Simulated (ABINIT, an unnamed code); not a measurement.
# MgH2O2 (C2): one start, several treatments of the self-energy

How much does the gap of MgH2O2 (C2) depend on the approximation to the self-energy?

Method: LDA and many-body steps on it, plane waves, in ABINIT 10.8.3.

Report form: the programs' logs are mostly left out.

## (1) Set-up

Symmetry: C2, No. 5, monoclinic system. Conventional cell: a = 5.515 Å, b = 3.170 Å, c = 4.890 Å, α = 90.00°, β = 94.95°, γ = 90.00°. Nearest to Mg lie 6 O at 2.10 to 2.13 Å. Nearest to H lie 1 O at 0.97 Å. Nearest to O lie 1 H at 0.97 Å and 3 Mg at 2.10 to 2.13 Å. Farther neighbours and most contacts between anions are not listed.

As a file:

```cif
data_structure
_symmetry_space_group_name_H-M 'P 1'
_symmetry_Int_Tables_number 1
_cell_length_a 3.1808
_cell_length_b 3.1808
_cell_length_c 4.8903
_cell_angle_alpha 94.290
_cell_angle_beta 94.290
_cell_angle_gamma 59.781
_cell_volume 42.59
loop_
_atom_site_label
_atom_site_type_symbol
_atom_site_fract_x
_atom_site_fract_y
_atom_site_fract_z
_atom_site_occupancy
Mg1 Mg 0.96952 0.03047 0.00000 1
H2 H 0.19299 0.41242 0.59247 1
H3 H 0.58758 0.80701 0.40753 1
O4 O 0.28386 0.34134 0.78464 1
O5 O 0.65866 0.71614 0.21536 1
```

The cell and positions are those that the Materials Project relaxed with its own functionals (PBE, PBE+U or r2SCAN), kept fixed.

## (2) Empty states on the mesh, 4×4×2 mesh, 147 bands

This step: ABINIT 10.8.3; DFT, LDA, plane waves, norm-conserving pseudopotentials.

The sums over transitions need many empty states on a uniform mesh; this step solves for them.

File run.abi:

```
acell 3*1.0 Angstrom
rprim 
  2.757685000000 -1.585117000000 0.000000000000
  2.757685000000 1.585117000000 0.000000000000
  -0.421957000000 0.000000000000 4.872083000000
ntypat 3
znucl 12 1 8
natom 5
typat 1 2 2 3 3
xred 
  0.969525000000 0.030475000000 -0.000000000000
  0.192992000000 0.412424000000 0.592471000000
  0.587576000000 0.807008000000 0.407529000000
  0.283862000000 0.341340000000 0.784642000000
  0.658660000000 0.716138000000 0.215358000000
pp_dirpath "pseudos"
pseudos "Mg.upf, H.upf, O.upf"
ecut 38
ngkpt 4 4 2
nshiftk 1
shiftk 0 0 0
kptopt 1
chksymbreak 0
irdden 1
istwfk *1
nband 147
prtvol 0
optdriver 6
gwr_task "HDIAGO"
paral_kgb 0
occopt 1
indata_prefix "in"
outdata_prefix "out"
tmpdata_prefix "tmp"
```

Started as:

```
OMP_NUM_THREADS=1 mpirun -n 4 abinit run.abi > log
```

Run time: 82 s. Hardware: 4 MPI ranks of Arm Neoverse V2, shared host; peak memory 2.5 GiB.

Numbers from this step:

* gap: 3.968 eV
* k of the valence top: 0, 0, 0
* k of the conduction bottom: 0, 0, 0
* least direct gap: 3.968 eV
* k points computed: 14
* lowest point of the top converged band, above the valence top: 112.6773 eV

On this mesh the gap is 3.968 eV.

The density comes from a self-consistent run that is not shown.

## (3) Screening, 4×4×2 mesh, 63 bands, screening to 141.5 eV

The RPA dielectric matrix is built and inverted for each q.

This step: RPA screening on LDA, plane waves, norm-conserving pseudopotentials.

run.abi: that of step 2 with these lines changed.

```diff
@@ -23,10 +23,11 @@
 chksymbreak 0
-irdden 1
 istwfk *1
-nband 147
-prtvol 0
-optdriver 6
-gwr_task "HDIAGO"
-paral_kgb 0
 occopt 1
+irdwfk 1
+optdriver 3
+nband 63
+ecuteps 5.2
+inclvkb 2
+awtr 1
+symchi 1
 indata_prefix "in"
```

Run time: 19 s. Hardware: 4 MPI ranks; peak memory 0.85 GiB.

Numbers from this step:

```yaml
eps_infinity_with_local_fields_on_this_mesh_along_the_program_s_q_direction: 2.600
the_same_without_local_fields: 2.819
plasma_frequency: 27.87 eV
plane_waves_in_the_screening_matrix: 157
```

Local fields lower ε∞ by 8 %. On a Γ-centred mesh this coarse the value itself is usually too large, while a short band sum pulls it down.

## (4) G0W0, Godby-Needs plasmon pole

The self-energy is evaluated for the states that the input lists, and the levels follow from it, in one-shot runs by the linearised quasiparticle equation.

This step: G0W0 on LDA, plane waves, norm-conserving pseudopotentials.

run.abi: that of step 3 with these lines changed.

```diff
@@ -26,8 +26,15 @@
 irdwfk 1
-optdriver 3
+optdriver 4
 nband 63
+gwcalctyp 0
+ecutsigx 38
+symsigma 1
+nkptgw 1
+kptgw 
+  0.0000000000 0.0000000000 0.0000000000
+bdgw 
+  11 14
 ecuteps 5.2
-inclvkb 2
-awtr 1
-symchi 1
+irdscr 1
+ppmodel 1
 indata_prefix "in"
```

Elapsed: 3.1 s, on 4 MPI ranks; peak memory 0.58 GiB; 12 s of CPU time.

This step gave:

| Property | Result |
| --- | --- |
| G0W0 gap on the points computed | 6.881 eV |
| starting gap on the mesh | 3.968 eV |
| k of the valence top | 0, 0, 0 |
| k of the conduction bottom | 0, 0, 0 |
| Z at the valence top | 0.805 |
| Z at the conduction bottom | 0.862 |
| least direct G0W0 gap on the computed points | 6.881 eV |

The gap on the mesh goes from 3.97 eV to 6.88 eV, a correction of +2.91 eV.

## (5) G0W0, von der Linden-Horsch plasmon pole

run.abi: that of step 4 with these lines changed.

```diff
@@ -38,3 +38,3 @@
 irdscr 1
-ppmodel 1
+ppmodel 3
 indata_prefix "in"
```

Run time: 2.8 s. Hardware: 4 MPI ranks; peak memory 0.17 GiB.

Numbers from this step:

```yaml
g0w0_gap_on_the_points_computed: 7.026 eV
starting_gap_on_the_mesh: 3.968 eV
k_of_the_valence_top: 0, 0, 0
k_of_the_conduction_bottom: 0, 0, 0
z_at_the_valence_top: 0.879
z_at_the_conduction_bottom: 0.914
least_direct_g0w0_gap_on_the_computed_points: 7.026 eV
```

Against G0W0 in ABINIT (4×4×2 mesh, 63 bands, screening to 141.5 eV, Godby-Needs plasmon pole), the gap moves by +0.145 eV.

## (6) G0W0, Engel-Farid plasmon pole

run.abi: that of step 5 with these lines changed.

```diff
@@ -38,3 +38,3 @@
 irdscr 1
-ppmodel 3
+ppmodel 4
 indata_prefix "in"
```

The job ended after 2.8 s (4 MPI ranks; peak memory 0.17 GiB).

This step gave:

- G0W0 gap on the points computed: 6.924 eV
- starting gap on the mesh: 3.968 eV
- k of the valence top: 0, 0, 0
- k of the conduction bottom: 0, 0, 0
- least direct G0W0 gap on the computed points: 6.924 eV

Against G0W0 in ABINIT (4×4×2 mesh, 63 bands, screening to 141.5 eV, Godby-Needs plasmon pole), the gap moves by +0.043 eV.

## (7) One-shot COHSEX

This step: one-shot COHSEX on LDA, plane waves, norm-conserving pseudopotentials.

run.abi: that of step 6 with these lines changed.

```diff
@@ -28,3 +28,3 @@
 nband 63
-gwcalctyp 0
+gwcalctyp 7
 ecutsigx 38
@@ -38,3 +38,2 @@
 irdscr 1
-ppmodel 4
 indata_prefix "in"
```

The job ended after 2.1 s (4 MPI ranks; peak memory 0.15 GiB).

This step gave:

| Property | Result |
| --- | --- |
| quasiparticle gap on the points computed | 8.566 eV |
| starting gap on the mesh | 3.968 eV |
| k of the valence top | 0, 0, 0 |
| k of the conduction bottom | 0, 0, 0 |
| least direct quasiparticle gap on the computed points | 8.566 eV |

Against G0W0 in ABINIT (4×4×2 mesh, 63 bands, screening to 141.5 eV, Godby-Needs plasmon pole), the gap moves by +1.685 eV.

## (8) One-shot Hartree-Fock

This step: one-shot Hartree-Fock on LDA, plane waves, norm-conserving pseudopotentials.

run.abi: that of step 7 with these lines changed.

```diff
@@ -27,4 +27,4 @@
 optdriver 4
-nband 63
-gwcalctyp 7
+nband 16
+gwcalctyp 5
 ecutsigx 38
@@ -36,4 +36,4 @@
   11 14
-ecuteps 5.2
-irdscr 1
+ixc_sigma 40
+fftgw 31
 indata_prefix "in"
```

Wall time 2.3 s (4 MPI ranks); peak memory 0.13 GiB.

This step gave:

```
quasiparticle gap on the points computed              : 14.74 eV
starting gap on the mesh                              : 3.968 eV
k of the valence top                                  : 0, 0, 0
k of the conduction bottom                            : 0, 0, 0
least direct quasiparticle gap on the computed points : 14.74 eV
```

Against G0W0 in ABINIT (4×4×2 mesh, 63 bands, screening to 141.5 eV, Godby-Needs plasmon pole), the gap moves by +7.856 eV.

## (9) Screening, 4×4×2 mesh, 63 bands, screening to 141.5 eV

This step: RPA screening on LDA, plane waves, norm-conserving pseudopotentials.

run.abi: that of step 8 with these lines changed.

```diff
@@ -26,14 +26,14 @@
 irdwfk 1
-optdriver 4
-nband 16
-gwcalctyp 5
-ecutsigx 38
-symsigma 1
-nkptgw 1
-kptgw 
-  0.0000000000 0.0000000000 0.0000000000
-bdgw 
-  11 14
-ixc_sigma 40
-fftgw 31
+optdriver 3
+nband 63
+ecuteps 5.2
+inclvkb 2
+awtr 1
+symchi 1
+gwcalctyp 2
+nfreqre 16
+freqremax 40 eV
+nfreqim 8
+spmeth 1
+nomegasf 120
 indata_prefix "in"
```

Elapsed: 23 s, on 4 MPI ranks; peak memory 1 GiB; 92 s of CPU time.

This step gave:

- ε∞ with local fields, on this mesh, along the program's q direction: 2.608
- the same without local fields: 2.828
- plasma frequency: 27.87 eV
- plane waves in the screening matrix: 157

## (10) G0W0, contour deformation

This step: G0W0 on LDA, plane waves, norm-conserving pseudopotentials.

run.abi: that of step 9 with these lines changed.

```diff
@@ -26,14 +26,14 @@
 irdwfk 1
-optdriver 3
+optdriver 4
 nband 63
+gwcalctyp 2
+ecutsigx 38
+symsigma 1
+nkptgw 1
+kptgw 
+  0.0000000000 0.0000000000 0.0000000000
+bdgw 
+  11 14
 ecuteps 5.2
-inclvkb 2
-awtr 1
-symchi 1
-gwcalctyp 2
-nfreqre 16
-freqremax 40 eV
-nfreqim 8
-spmeth 1
-nomegasf 120
+irdscr 1
 indata_prefix "in"
```

Wall time 2.8 s (4 MPI ranks); peak memory 0.28 GiB.

Numbers from this step:

| Property | Result |
| --- | --- |
| G0W0 gap on the points computed | 6.853 eV |
| starting gap on the mesh | 3.968 eV |
| k of the valence top | 0, 0, 0 |
| k of the conduction bottom | 0, 0, 0 |
| least direct G0W0 gap on the computed points | 6.853 eV |

Against G0W0 in ABINIT (4×4×2 mesh, 63 bands, screening to 141.5 eV, Godby-Needs plasmon pole), the gap moves by −0.028 eV.

## (11) The runs together

Times are wall times on 4 MPI ranks of Arm Neoverse V2, shared host, good to a factor of about two. A run's time includes the screening step that it read.

```tsv
run	mesh	bands	screening cutoff (eV)	DFT gap (eV)	gap on the mesh (eV)	direct (eV)	ε∞ used	time
G0W0, Godby-Needs plasmon pole	4×4×2	63	141.5	3.968	6.881	6.881	2.60	22 s
G0W0, von der Linden-Horsch plasmon pole	4×4×2	63	141.5	3.968	7.026	7.026	2.60	21 s
G0W0, Engel-Farid plasmon pole	4×4×2	63	141.5	3.968	6.924	6.924	2.60	21 s
one-shot COHSEX	4×4×2	63	141.5	3.968	8.566	8.566	2.60	21 s
one-shot Hartree-Fock	4×4×2	-	-	3.968	14.737	14.737	-	2.3 s
G0W0, contour deformation	4×4×2	63	141.5	3.968	6.853	6.853	2.61	26 s
```

## (12) Outcome

```yaml
g0w0_godby_needs_plasmon_pole: 6.881 eV
g0w0_von_der_linden_horsch_plasmon_pole: 7.026 eV
g0w0_engel_farid_plasmon_pole: 6.924 eV
one_shot_cohsex: 8.566 eV
one_shot_hartree_fock: 14.737 eV
g0w0_contour_deformation: 6.853 eV
known_limits: not at the basis limit; coarse k mesh
```

What this shows: G0W0, von der Linden-Horsch plasmon pole: +0.145 eV against G0W0, Godby-Needs plasmon pole. G0W0, Engel-Farid plasmon pole: +0.043 eV against G0W0, Godby-Needs plasmon pole. One-shot COHSEX: +1.685 eV against G0W0, Godby-Needs plasmon pole. One-shot Hartree-Fock: +7.856 eV against G0W0, Godby-Needs plasmon pole. G0W0, contour deformation: −0.028 eV against G0W0, Godby-Needs plasmon pole. Bare exchange alone opens the gap to 14.74 eV; against G0W0, correlation takes back 7.86 eV. Static COHSEX lies above G0W0: it lacks the factor Z and overstates the Coulomb hole of the filled states. Bands and cutoff are finite, so the gap is not at the basis limit. The miss can reach some tenths of an eV and take either sign; the mesh is an error of its own. In the G0W0 runs levels were corrected at 1 k point alone, so a gap called «on the mesh» is the least over those, and an edge elsewhere would be missed. The 4×4×2 mesh is coarse for this cell, which bears on the long-range parts of exchange and screening.

[Paths, hosts, dates, memory and timing lines, banners, echoed tables and standing remarks are left out of the program output.]

[Logs are printed without paths, hosts, clocks, repeated set-up lines and the standing remarks that a program may print on its own settings, such as how far it seeks lower states.]

[Runs of the session that timed out or met a known fault of the program may be left out.]

[Hosts, paths, dates, database ids (printed as entryN), source tags and the programs' standing remarks are cut or masked in the printed files.]

[G0W0 gaps are taken among the corrected bands and points alone; a level outside them can change the order at an edge.]

[Where the unnamed code stands beside ABINIT at settings called matched, ABINIT's density can come from a denser mesh and the files from another edition; pairs whose starting gaps differed by over 0.03 eV were left out, so agreement reads better than it is.]
